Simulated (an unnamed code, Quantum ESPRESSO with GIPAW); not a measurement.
# Solid-state NMR of NaBH4 by GIPAW

What would the 11B NMR spectrum of NaBH4 look like, and which site gives which line?

Program: Quantum ESPRESSO with GIPAW 8.0dev (patched build). Level of theory: DFT, PBEsol, plane-wave PAW (pslibrary 1.0.0 recipes), scalar-relativistic, GIPAW; a patched development version of the program. Results are calculated unless marked as measured.

## Step 1: Starting point

It takes space group Pnma (No. 62, orthorhombic). The conventional cell has a = 8.150 Å, b = 4.401 Å, c = 6.036 Å, α = 90.00°, β = 90.00°, γ = 90.00°. Nearest to Na lie 12 H at 2.38 to 2.63 Å and 6 B at 2.96 to 3.05 Å. Nearest to B lie 4 H at 1.23 Å and 6 Na at 2.96 to 3.05 Å. H has 1 B at 1.23 Å and 5 H at 2.00 to 2.40 Å and 3 Na at 2.42 to 2.54 Å nearest. Nearest to H lie 1 B at 1.23 Å and 6 H at 2.00 to 2.60 Å and 3 Na at 2.38 to 2.59 Å. H has 1 B at 1.23 Å and 3 H at 2.02 Å and 2 Na at 2.52 Å nearest. Farther neighbours are not listed.

The cell is a computed entry of the Materials Project; it need not be the form that is stable at ambient conditions.

This structure had its atoms relaxed beforehand (DFT, PBEsol, plane-wave PAW (pslibrary 1.0.0 recipes), Quantum ESPRESSO with GIPAW), starting from the database entry, since shieldings follow bond lengths closely.

## Step 2: The SCF step

GIPAW is a response on top of the ground state, so the wavefunctions come first. Their errors pass straight into the induced current, hence the tight threshold. No empty states are asked for: the response is solved without them. The mesh has a spacing of 0.36 Å⁻¹ at most. The PAW files were made with ld1.x from the pslibrary 1.0.0 recipes, with GIPAW reconstruction switched on.

The input, scf.in:

```
&control
  calculation = 'scf'
  prefix = 'x'
  outdir = './tmp/'
  pseudo_dir = './'
/
&system
  ibrav = 0
  nat = 24
  ntyp = 3
  ecutwfc = 75
  ecutrho = 450
  nbnd = 32
/
&electrons
  conv_thr = 1.0d-10
  mixing_beta = 0.7
  electron_maxstep = 100
/
ATOMIC_SPECIES
  Na 22.990 Na.pbesol-spn-kjpaw_psl.1.0.0-gipaw.UPF
  B 10.810 B.pbesol-n-kjpaw_psl.1.0.0-gipaw.UPF
  H 1.008 H.pbesol-kjpaw_psl.1.0.0-gipaw.UPF
CELL_PARAMETERS angstrom
  8.15021800 0.00000000 0.00000000
  0.00000000 4.40111500 0.00000000
  0.00000000 0.00000000 6.03645900
ATOMIC_POSITIONS crystal
  Na 0.86902315 0.75000000 0.76067146
  Na 0.36902315 0.75000000 0.73932854
  Na 0.13097685 0.25000000 0.23932854
  Na 0.63097685 0.25000000 0.26067146
  B 0.38897756 0.75000000 0.23487172
  B 0.88897756 0.75000000 0.26512828
  B 0.61102244 0.25000000 0.76512828
  B 0.11102244 0.25000000 0.73487172
  H 0.38304127 0.97734543 0.35381939
  H 0.88304127 0.52265457 0.14618061
  H 0.61695873 0.47734543 0.64618061
  H 0.11695873 0.02265457 0.85381939
  H 0.61695873 0.02265457 0.64618061
  H 0.11695873 0.47734543 0.85381939
  H 0.38304127 0.52265457 0.35381939
  H 0.88304127 0.97734543 0.14618061
  H 0.26958345 0.75000000 0.11040721
  H 0.76958345 0.75000000 0.38959279
  H 0.73041655 0.25000000 0.88959279
  H 0.23041655 0.25000000 0.61040721
  H 0.51673775 0.75000000 0.12647681
  H 0.01673775 0.75000000 0.37352319
  H 0.48326225 0.25000000 0.87352319
  H 0.98326225 0.25000000 0.62647681
K_POINTS automatic
  3 4 3 0 0 0
```

Command:

```sh
$ mpirun -np 8 pw.x -nk 8 -in scf.in > scf.out
```

Log:

```text
using ibrav=0 with symmetry is DISCOURAGED, use correct ibrav instead

     bravais-lattice index     =            0
     lattice parameter (alat)  =      15.4017  a.u.
     unit-cell volume          =    1461.2038 (a.u.)^3
     number of atoms/cell      =           24
     number of atomic types    =            3
     number of electrons       =        64.00
     number of Kohn-Sham states=           32
     kinetic-energy cutoff     =      75.0000  Ry
     charge density cutoff     =     450.0000  Ry
     scf convergence threshold =      1.0E-10
     mixing beta               =       0.7000
     number of iterations used =            8  plain     mixing
     Exchange-correlation= SLA-PW-PSX-PSC
                           (   1   4  10   8   0   0   0)
[...]
Na                9.00    22.99000     Na( 1.00)
     B                 3.00    10.81000     B ( 1.00)
     H                 1.00     1.00800     H ( 1.00)

      8 Sym. Ops., with inversion, found ( 6 have fractional translation)
[...]
number of k points=    12
[...]
Dense  grid:   235495 G-vectors     FFT dimensions: ( 108,  60,  80)

     Smooth grid:   128187 G-vectors     FFT dimensions: (  90,  48,  64)

     Initial potential from superposition of free atoms

     starting charge      63.9730, renormalised to      64.0000
     Starting wfcs are   52 randomized atomic wfcs

     Self-consistent Calculation

     iteration #  1     ecut=    75.00 Ry     beta= 0.70
     Davidson diagonalization with overlap
     ethr =  1.00E-02,  avg # of iterations =  2.0

     total energy              =    -497.28866257 Ry
     estimated scf accuracy    <       1.63377188 Ry

     iteration #  2     ecut=    75.00 Ry     beta= 0.70
     Davidson diagonalization with overlap
     ethr =  2.55E-03,  avg # of iterations =  2.0

     total energy              =    -497.58664683 Ry
     estimated scf accuracy    <       0.12966408 Ry

     iteration #  3     ecut=    75.00 Ry     beta= 0.70
     Davidson diagonalization with overlap
     ethr =  2.03E-04,  avg # of iterations =  3.2

     total energy              =    -497.60969662 Ry
     estimated scf accuracy    <       0.00768324 Ry

[...]
total energy              =    -497.61468178 Ry
[...]
iteration # 13     ecut=    75.00 Ry     beta= 0.70
     Davidson diagonalization with overlap
     ethr =  1.90E-12,  avg # of iterations =  5.0

     total energy              =    -497.61468177 Ry
     estimated scf accuracy    <          7.2E-09 Ry

     iteration # 14     ecut=    75.00 Ry     beta= 0.70
     Davidson diagonalization with overlap
     ethr =  1.90E-12,  avg # of iterations =  4.0

     End of self-consistent calculation
     [one-electron energies left out]

!    total energy              =    -497.61468177 Ry
     total all-electron energy =     -1513.161844 Ry
     estimated scf accuracy    <          1.5E-11 Ry

     The total energy is the sum of the following terms:
     one-electron contribution =    -331.79360855 Ry
     hartree contribution      =     183.06562742 Ry
     xc contribution           =     -80.46930834 Ry
     ewald contribution        =    -191.48837234 Ry
     one-center paw contrib.   =     -76.92901997 Ry

     convergence has been achieved in  14 iterations
[...]
JOB DONE.
```

Elapsed: 32 s, on 8 MPI ranks of Arm Neoverse V2, shared host; peak memory 2.2 GiB; 4.3 min of CPU time.

It converged in 14 cycles to an estimated accuracy of 1e-11 Ry, on 12 irreducible k-points.

## Step 3: GIPAW: job nmr

A uniform field breaks periodicity, so gipaw.x applies it as a wave of small q and takes the limit. It solves for the first-order states, builds the induced current and gets the field at each nucleus by Biot–Savart; the PAW spheres add what the smooth waves miss near the nuclei. pawproj makes the reconstruction use the PAW data sets' own projectors.

The input, nmr.in:

```
&inputgipaw
  job = 'nmr'
  prefix = 'x'
  tmp_dir = './tmp/'
  restart_mode = 'from_scratch'
  verbosity = 'low'
  q_gipaw = 0.01
  spline_ps = .true.
  conv_threshold = 1.0d-11
  use_nmr_macroscopic_shape = .false.
  pawproj(1) = .true.
  pawproj(2) = .true.
  pawproj(3) = .true.
/
```

Command:

```sh
$ mpirun -np 8 gipaw.x -in nmr.in > nmr.out
```

Log:

```text
[banner, memory and clock lines left out]
[a note of our patched build left out]

     Parallelizing q-star over 1 images

     IMPORTANT: XC functional enforced from input :
     Exchange-correlation= PBESOL
                           (   1   4  10   8   0   0   0)
     Any further DFT definition will be discarded
     Please, verify this is what you really want

[...]
projs nearly linearly dependent: l=0  n1,n2= 1, 2  s=  0.99970544
[...]
alpha_pv=     97.9282 eV

     spline_ps is .false., expect some extrapolation errors

     q-space interpolation up to    90.00 Rydberg

     GIPAW job: nmr
     NMR macroscopic correction: no
[...]
Computing the magnetic susceptibility     isolve=0    ethr=  0.1000E-10
     Starting from scratch
     k-point #    1 of    12      pool #  1    cpu time:       0.5
[...]
End of magnetic susceptibility calculation

     f-sum rule (1st term):
           -53.0702          0.0000          0.0000
             0.0000        -53.0983          0.0000
             0.0000          0.0000        -53.0704

     f-sum rule (2nd term):
            -1.5321          0.0000          0.0000
             0.0000         -1.5327          0.0000
             0.0000          0.0000         -1.5313

     f-sum rule (should be   -54.5945):
           -54.6023          0.0000          0.0000
             0.0000        -54.6310          0.0000
             0.0000          0.0000        -54.6017

[... susceptibilities left out ...]
     Contributions to the NMR chemical shifts: -------------------------------

     Macroscopic shape contribution in ppm:                    0.00
             0.0000          0.0000          0.0000
             0.0000          0.0000          0.0000
             0.0000          0.0000          0.0000

     Core contribution in ppm:

     Atom  1  Na  pos: (  0.869023  0.405000  0.563391)  core sigma:         376.66
     Atom  2  Na  pos: (  0.369023  0.405000  0.547584)  core sigma:         376.66
     Atom  3  Na  pos: (  0.130977  0.135000  0.177259)  core sigma:         376.66
     Atom  4  Na  pos: (  0.630977  0.135000  0.193066)  core sigma:         376.66
     Atom  5  B   pos: (  0.388978  0.405000  0.173958)  core sigma:         164.77
     Atom  6  B   pos: (  0.888978  0.405000  0.196367)  core sigma:         164.77
     Atom  7  B   pos: (  0.611022  0.135000  0.566692)  core sigma:         164.77
     Atom  8  B   pos: (  0.111022  0.135000  0.544283)  core sigma:         164.77
     Atom  9  H   pos: (  0.383041  0.527766  0.262056)  core sigma:           0.00
     Atom 10  H   pos: (  0.883041  0.282233  0.108269)  core sigma:           0.00
     Atom 11  H   pos: (  0.616959  0.257766  0.478594)  core sigma:           0.00
     Atom 12  H   pos: (  0.116959  0.012233  0.632381)  core sigma:           0.00
     Atom 13  H   pos: (  0.616959  0.012233  0.478594)  core sigma:           0.00
     Atom 14  H   pos: (  0.116959  0.257766  0.632381)  core sigma:           0.00
     Atom 15  H   pos: (  0.383041  0.282233  0.262056)  core sigma:           0.00
     Atom 16  H   pos: (  0.883041  0.527766  0.108269)  core sigma:           0.00
     Atom 17  H   pos: (  0.269583  0.405000  0.081773)  core sigma:           0.00
     Atom 18  H   pos: (  0.769583  0.405000  0.288552)  core sigma:           0.00
[...]
Atom 23  H   pos: (  0.483262  0.135000  0.646975)  core sigma:           0.00
     Atom 24  H   pos: (  0.983262  0.135000  0.464000)  core sigma:           0.00

     Bare contribution in ppm:

     Atom  1  Na  pos: (  0.869023  0.405000  0.563391)  bare sigma:         128.02
[...]
Atom  2  Na  pos: (  0.369023  0.405000  0.547584)  bare sigma:         128.02
[...]
Atom  3  Na  pos: (  0.130977  0.135000  0.177259)  bare sigma:         128.02
[...]
Atom  4  Na  pos: (  0.630977  0.135000  0.193066)  bare sigma:         128.02
[...]
Atom  5  B   pos: (  0.388978  0.405000  0.173958)  bare sigma:          -8.31
[...]
Atom  6  B   pos: (  0.888978  0.405000  0.196367)  bare sigma:          -8.31
[...]
Atom  7  B   pos: (  0.611022  0.135000  0.566692)  bare sigma:          -8.31
[...]
Atom  8  B   pos: (  0.111022  0.135000  0.544283)  bare sigma:          -8.31
[...]
Atom  9  H   pos: (  0.383041  0.527766  0.262056)  bare sigma:          22.83
[...]
Atom 10  H   pos: (  0.883041  0.282233  0.108269)  bare sigma:          22.83
[...]
Atom 11  H   pos: (  0.616959  0.257766  0.478594)  bare sigma:          22.83
[...]
Atom 12  H   pos: (  0.116959  0.012233  0.632381)  bare sigma:          22.83
[...]
Atom 13  H   pos: (  0.616959  0.012233  0.478594)  bare sigma:          22.83
[...]
Atom 14  H   pos: (  0.116959  0.257766  0.632381)  bare sigma:          22.83
[...]
Atom 15  H   pos: (  0.383041  0.282233  0.262056)  bare sigma:          22.83
[...]
Atom 16  H   pos: (  0.883041  0.527766  0.108269)  bare sigma:          22.83
[...]
Atom 23  H   pos: (  0.483262  0.135000  0.646975)  para_oo sigma:           0.00
[...]
Atom 24  H   pos: (  0.983262  0.135000  0.464000)  para_oo sigma:           0.00
[...]
Paramagnetic US L_R Q_R contribution in ppm:

     Atom  1  Na  pos: (  0.869023  0.405000  0.563391)  para_lq sigma:        -658.99
[...]
Atom  2  Na  pos: (  0.369023  0.405000  0.547584)  para_lq sigma:        -658.99
[...]
Atom  3  Na  pos: (  0.130977  0.135000  0.177259)  para_lq sigma:        -658.99
[...]
Atom  4  Na  pos: (  0.630977  0.135000  0.193066)  para_lq sigma:        -658.99
[...]
Atom  5  B   pos: (  0.388978  0.405000  0.173958)  para_lq sigma:          -2.86
[...]
Atom  6  B   pos: (  0.888978  0.405000  0.196367)  para_lq sigma:          -2.86
[...]
Atom  7  B   pos: (  0.611022  0.135000  0.566692)  para_lq sigma:          -2.86
[...]
Atom  8  B   pos: (  0.111022  0.135000  0.544283)  para_lq sigma:          -2.86
[...]
Atom  9  H   pos: (  0.383041  0.527766  0.262056)  para_lq sigma:           0.00
[...]
Atom 10  H   pos: (  0.883041  0.282233  0.108269)  para_lq sigma:           0.00
[...]
Atom 11  H   pos: (  0.616959  0.257766  0.478594)  para_lq sigma:           0.00
[...]
Atom 12  H   pos: (  0.116959  0.012233  0.632381)  para_lq sigma:           0.00
[...]
Atom 13  H   pos: (  0.616959  0.012233  0.478594)  para_lq sigma:           0.00
[...]
Atom 14  H   pos: (  0.116959  0.257766  0.632381)  para_lq sigma:           0.00
[...]
Atom 15  H   pos: (  0.383041  0.282233  0.262056)  para_lq sigma:           0.00
[...]
Atom 16  H   pos: (  0.883041  0.527766  0.108269)  para_lq sigma:           0.00
[...]
Atom 17  H   pos: (  0.269583  0.405000  0.081773)  para_lq sigma:           0.00
[...]
Atom 18  H   pos: (  0.769583  0.405000  0.288552)  para_lq sigma:           0.00
[...]
Atom 23  H   pos: (  0.483262  0.135000  0.646975)  para_lq sigma:           0.00
[...]
Atom 24  H   pos: (  0.983262  0.135000  0.464000)  para_lq sigma:           0.00
[...]
Total NMR chemical shifts in ppm: ---------------------------------------
     (adopting the Simpson convention for anisotropy and asymmetry)-----------

     Atom  1  Na  pos: (  0.869023  0.405000  0.563391)  Total sigma:         556.96
           557.9288         -0.0000          8.2361
            -0.0000        557.4363         -0.0000
             8.2513          0.0000        555.5123

     Na      1    anisotropy:    -12.86    eta:    0.8887
[...]
Atom  2  Na  pos: (  0.369023  0.405000  0.547584)  Total sigma:         556.96
[... its tensor is left out ...]
     Atom  3  Na  pos: (  0.130977  0.135000  0.177259)  Total sigma:         556.96
[... its tensor is left out ...]
     Atom  4  Na  pos: (  0.630977  0.135000  0.193066)  Total sigma:         556.96
[... its tensor is left out ...]
     Atom  5  B   pos: (  0.388978  0.405000  0.173958)  Total sigma:         135.25
           136.3295          0.0000         -0.4945
             0.0000        134.1998         -0.0000
            -0.8041         -0.0000        135.2106

     B       5    anisotropy:      2.07    eta:    0.5166
[...]
Atom  6  B   pos: (  0.888978  0.405000  0.196367)  Total sigma:         135.25
[... its tensor is left out ...]
     Atom  7  B   pos: (  0.611022  0.135000  0.566692)  Total sigma:         135.25
[... its tensor is left out ...]
     Atom  8  B   pos: (  0.111022  0.135000  0.544283)  Total sigma:         135.25
[... its tensor is left out ...]
     Atom  9  H   pos: (  0.383041  0.527766  0.262056)  Total sigma:          23.88
            23.3143         -0.1020          0.3665
            -0.2258         24.4421          0.9699
            -0.1553          1.2028         23.8773

     H       9    anisotropy:      2.11    eta:    0.3263
[...]
Atom 10  H   pos: (  0.883041  0.282233  0.108269)  Total sigma:          23.88
[... its tensor is left out ...]
     Atom 11  H   pos: (  0.616959  0.257766  0.478594)  Total sigma:          23.88
[... its tensor is left out ...]
     Atom 12  H   pos: (  0.116959  0.012233  0.632381)  Total sigma:          23.88
[... its tensor is left out ...]
     Atom 13  H   pos: (  0.616959  0.012233  0.478594)  Total sigma:          23.88
[... its tensor is left out ...]
     Atom 14  H   pos: (  0.116959  0.257766  0.632381)  Total sigma:          23.88
[... its tensor is left out ...]
     Atom 15  H   pos: (  0.383041  0.282233  0.262056)  Total sigma:          23.88
[... its tensor is left out ...]
     Atom 16  H   pos: (  0.883041  0.527766  0.108269)  Total sigma:          23.88
[... its tensor is left out ...]
     Atom 17  H   pos: (  0.269583  0.405000  0.081773)  Total sigma:          23.86
            24.7201          0.0000          1.2875
             0.0000         22.6906          0.0000
             0.4898          0.0000         24.1787

     H      17    anisotropy:      2.27    eta:    0.5477
[...]
Atom 18  H   pos: (  0.769583  0.405000  0.288552)  Total sigma:          23.86
[... its tensor is left out ...]
     Atom 19  H   pos: (  0.730417  0.135000  0.658877)  Total sigma:          23.86
[... its tensor is left out ...]
     Atom 20  H   pos: (  0.230417  0.135000  0.452098)  Total sigma:          23.86
[... its tensor is left out ...]
     Atom 21  H   pos: (  0.516738  0.405000  0.093675)  Total sigma:          24.14
            24.7832          0.0000         -0.3860
            -0.0000         23.7288          0.0000
            -0.8029         -0.0000         23.9157

     H      21    anisotropy:      1.41    eta:    0.1222
[...]
Atom 22  H   pos: (  0.016738  0.405000  0.276650)  Total sigma:          24.14
[... its tensor is left out ...]
     Atom 23  H   pos: (  0.483262  0.135000  0.646975)  Total sigma:          24.14
[... its tensor is left out ...]
     Atom 24  H   pos: (  0.983262  0.135000  0.464000)  Total sigma:          24.14
[... its tensor is left out ...]
```

Elapsed: 6.3 min, on 8 MPI ranks; peak memory 1.4 GiB; 50 min of CPU time.

The f-sum rule is met to 0.037 of 54.6 (0.07 %). Converged shieldings require that this miss be small, but a small miss does not prove them.

From the symmetric part of each tensor, with principal values σ11 ≤ σ22 ≤ σ33: σ_iso is their mean, the span is σ33 − σ11 and the skew 3(σ_iso − σ22)/span. (gipaw.x prints an anisotropy in another convention.)

```tsv
site	atom no.	atoms in cell	σ_iso (ppm)	span (ppm)	skew
Na	1	4	557.0	16.7	-0.09
B	5	4	135.2	2.4	0.41
H(1)	9	8	23.88	2.34	0.61
H(2)	17	4	23.86	2.69	0.38
H(3)	21	4	24.14	1.47	0.84
```

The macroscopic shape term is switched off. For a spherical sample the valence susceptibility of this run would add about 6 ppm to every site, a rough estimate, since the susceptibility converges slowly and lacks part of the PAW terms. Differences within the crystal don't depend on it, but shieldings of different compounds can't be compared to better than a few ppm without it.

In this run the largest span is that of Na (site symmetry m), with principal values 548.4, 557.4 and 565.1 ppm.

(Continued in part 2 of 2.)

[Banner, clock, file and message-heading lines were taken out of the pw.x and gipaw.x logs.]

[Logs are printed without paths, hosts, clocks, repeated set-up lines and the standing remarks that a program may print on its own settings, such as how far it seeks lower states.]

[Hosts, paths, dates, database ids (printed as entryN), source tags and the programs' standing remarks are cut or masked in the printed files.]

[Where no reference line passes its bar on scatter, no shift is given, so a measured shift of this compound may stand uncompared.]
